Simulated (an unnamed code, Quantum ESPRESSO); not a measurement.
# BP (P6_3mc): modes at Γ and the response to a field, part 3 of 4

Aim: the zone-centre modes of BP (P6_3mc).

Quantum ESPRESSO 7.5; DFT LDA, scalar-relativistic, plane waves, JTH PAW pseudopotentials.

So far. Step 5 (Linear response at Γ): The acoustic modes at Γ come out as far as 0.5 cm⁻¹ from zero, where they should vanish, a small numerical error; the Born charges miss their sum rule by 0.069 e, too much: mesh or cutoff is short for the field response. Step 6 (Zone-centre analysis): The rule moves no optical mode by more than 0.1 cm⁻¹. The relaxed cell has a = 3.157, c = 5.239 Å (conventional setting).

### Step 8. Sum rules set otherwise (asr no)

Without the rule the raw error of the acoustic modes shows.

File dynmat.in:

```
 &input
    fildyn='g.dyn',
    asr='no',
    fileig='dynmat.eig',
    lperm=.true.,
 /
```

Launch:

```bash
$ dynmat.x -in dynmat.in > dynmat.out
```

The program printed:

```text
[banner, memory and clock lines left out]
Program DYNMAT v.7.5

     Reading Dynamical Matrix from file g.dyn
     ...Force constants read
     ...epsilon and Z* read
     A direction for q was not specified:TO-LO splitting will be absent

     Polarizability (A^3 units)
     multiply by 0.267037 for Clausius-Mossotti correction
        29.345180    0.000000    0.000000
         0.000000   29.345180    0.000000
         0.000000    0.000000   30.208678

     IR activities are in (D/A)^2/amu units

# mode   [cm-1]    [THz]      IR
    1     -0.43   -0.0129    0.0013
    2     -0.43   -0.0129    0.0013
    3      0.49    0.0148    0.0004
    4    213.01    6.3858    0.0000
    5    213.01    6.3858    0.0000
    6    520.39   15.6009    0.0000
    7    776.80   23.2879    0.0000
    8    782.04   23.4449    0.0000
    9    782.04   23.4449    0.0000
   10    809.33   24.2630    2.4633
   11    819.58   24.5705    2.5042
   12    819.58   24.5705    2.5042

Electronic dielectric permittivity tensor (relative, adimensional)
         9.154435    0.000000    0.000000
         0.000000    9.154435    0.000000
         0.000000    0.000000    9.394383

 ... with zone-center polar mode contributions
         9.330261    0.000000   -0.000000
         0.000000    9.330261    0.000000
        -0.000000    0.000000    9.571751

3 [cm-1]
[end of the log left out, with the tail of the file of modes that dynmat.x writes under the same name]
```

Read from the output:

```yaml
largest_acoustic_frequency_at_the_zone_centre_before_the_sum_rule: 0.49 cm⁻¹
mean_static_dielectric_constant: 9.411
```

Zone-centre frequencies as printed; negative means imaginary. Modes:

| mode | frequency (cm⁻¹) |
| --- | --- |
| 1 | -0.43 |
| 2 | -0.43 |
| 3 | 0.49 |
| 4 | 213 |
| 5 | 213 |
| 6 | 520.4 |
| 7 | 776.8 |
| 8 | 782 |
| 9 | 782 |
| 10 | 809.3 |
| 11 | 819.6 |
| 12 | 819.6 |

Against the first rule no mode moves by more than 0.5 cm⁻¹.

### Step 9. Modes along a direction of q (1 0 0)

A longitudinal polar mode sets up a macroscopic field that stiffens it; the term hangs on the direction from which q goes to zero.

File dynmat.in:

```
 &input
    fildyn='g.dyn',
    asr='simple',
    fileig='dynmat.eig',
    q(1)=1.0,
    q(2)=0.0,
    q(3)=0.0,
 /
```

Launch:

```bash
$ dynmat.x -in dynmat.in > dynmat.out
```

The program printed:

```text
[banner, memory and clock lines left out]
Program DYNMAT v.7.5

     Reading Dynamical Matrix from file g.dyn
     ...Force constants read
     ...epsilon and Z* read

     Polarizability (A^3 units)
     multiply by 0.267037 for Clausius-Mossotti correction
        29.345180    0.000000    0.000000
         0.000000   29.345180    0.000000
         0.000000    0.000000   30.208678

     IR activities are in (D/A)^2/amu units

# mode   [cm-1]    [THz]      IR
    1     -0.00   -0.0000    0.0000
    2      0.00    0.0000    0.0000
    3      0.00    0.0000    0.0000
    4    213.01    6.3858    0.0000
    5    213.01    6.3858    0.0000
    6    520.39   15.6009    0.0000
    7    776.80   23.2879    0.0000
    8    782.04   23.4449    0.0000
    9    782.04   23.4449    0.0000
   10    809.33   24.2630    2.5000
   11    819.58   24.5705    2.4416
   12    827.22   24.7995    2.4416

[end of the log left out, with the tail of the file of modes that dynmat.x writes under the same name]
```

Numbers from this step:

```yaml
highest_mode_moved_by_the_lo_to_term: 827.2 cm⁻¹
```

Zone-centre frequencies as printed; negative means imaginary. Modes:

| mode | frequency (cm⁻¹) |
| --- | --- |
| 1 | 0 |
| 2 | 0 |
| 3 | 0 |
| 4 | 213 |
| 5 | 213 |
| 6 | 520.4 |
| 7 | 776.8 |
| 8 | 782 |
| 9 | 782 |
| 10 | 809.3 |
| 11 | 819.6 |
| 12 | 827.2 |

The field moves one mode, from 820 to 827 cm⁻¹; the others stay.

### Step 10. Modes along a direction of q (0 0 1)

File dynmat.in:

```
 &input
    fildyn='g.dyn',
    asr='simple',
    fileig='dynmat.eig',
    q(1)=0.0,
    q(2)=0.0,
    q(3)=1.0,
 /
```

Launch:

```bash
$ dynmat.x -in dynmat.in > dynmat.out
```

The program printed:

```text
[banner, memory and clock lines left out]
Program DYNMAT v.7.5

     Reading Dynamical Matrix from file g.dyn
     ...Force constants read
     ...epsilon and Z* read

     Polarizability (A^3 units)
     multiply by 0.267037 for Clausius-Mossotti correction
        29.345180    0.000000    0.000000
         0.000000   29.345180    0.000000
         0.000000    0.000000   30.208678

     IR activities are in (D/A)^2/amu units

# mode   [cm-1]    [THz]      IR
    1      0.00    0.0000    0.0000
    2      0.00    0.0000    0.0000
    3      0.00    0.0000    0.0000
    4    213.01    6.3858    0.0000
    5    213.01    6.3858    0.0000
    6    520.39   15.6009    0.0000
    7    776.80   23.2879    0.0000
    8    782.04   23.4449    0.0000
    9    782.04   23.4449    0.0000
   10    817.05   24.4944    2.5000
   11    819.58   24.5705    2.4416
   12    819.58   24.5705    2.4416

[end of the log left out, with the tail of the file of modes that dynmat.x writes under the same name]
```

This step gave:

- highest mode moved by the LO-TO term: 817.0 cm⁻¹

Zone-centre frequencies as printed; negative means imaginary. Modes:

```
mode  frequency (cm⁻¹)
   1                 0
   2                 0
   3                 0
   4               213
   5               213
   6             520.4
   7             776.8
   8               782
   9               782
  10               817
  11             819.6
  12             819.6
```

The field moves one mode, from 809 to 817 cm⁻¹; the others stay.

### Step 11. Modes along a direction of q (1 1 1)

File dynmat.in:

```
 &input
    fildyn='g.dyn',
    asr='simple',
    fileig='dynmat.eig',
    q(1)=1.0,
    q(2)=1.0,
    q(3)=1.0,
 /
```

Launch:

```bash
$ dynmat.x -in dynmat.in > dynmat.out
```

The program printed:

```text
[banners, grids, parts of the stress and lines that vanish by symmetry left out]
[banner, memory and clock lines left out]
Program DYNMAT v.7.5

     Reading Dynamical Matrix from file g.dyn
     ...Force constants read
     ...epsilon and Z* read

     Polarizability (A^3 units)
     multiply by 0.267037 for Clausius-Mossotti correction
        29.345180    0.000000    0.000000
         0.000000   29.345180    0.000000
         0.000000    0.000000   30.208678

     IR activities are in (D/A)^2/amu units

# mode   [cm-1]    [THz]      IR
    1     -0.00   -0.0000    0.0000
    2     -0.00   -0.0000    0.0000
[...]
11    819.58   24.5705    2.4416
   12    825.60   24.7509    2.4455

[end of the log left out, with the tail of the file of modes that dynmat.x writes under the same name]
```

Numbers from this step:

```
highest mode moved by the LO-TO term : 825.6 cm⁻¹
```

Zone-centre frequencies as printed; negative means imaginary. Modes:

| mode | frequency (cm⁻¹) |
| --- | --- |
| 1 | 0 |
| 2 | 0 |
| 3 | 0 |
| 4 | 213 |
| 5 | 213 |
| 6 | 520.4 |
| 7 | 776.8 |
| 8 | 782 |
| 9 | 782 |
| 10 | 811 |
| 11 | 819.6 |
| 12 | 825.6 |

The field moves 2 modes; the highest of them now lies at 826 cm⁻¹, where the highest that moved away lay at 820.

(Part 3 of 4 ends here.)

[Host names and launcher messages were left out of these logs when they were recorded.]

[Logs are printed without paths, hosts, clocks, repeated set-up lines and the standing remarks that a program may print on its own settings, such as how far it seeks lower states.]

[Hosts, paths, dates, database ids (printed as entryN), source tags and the programs' standing remarks are cut or masked in the printed files.]
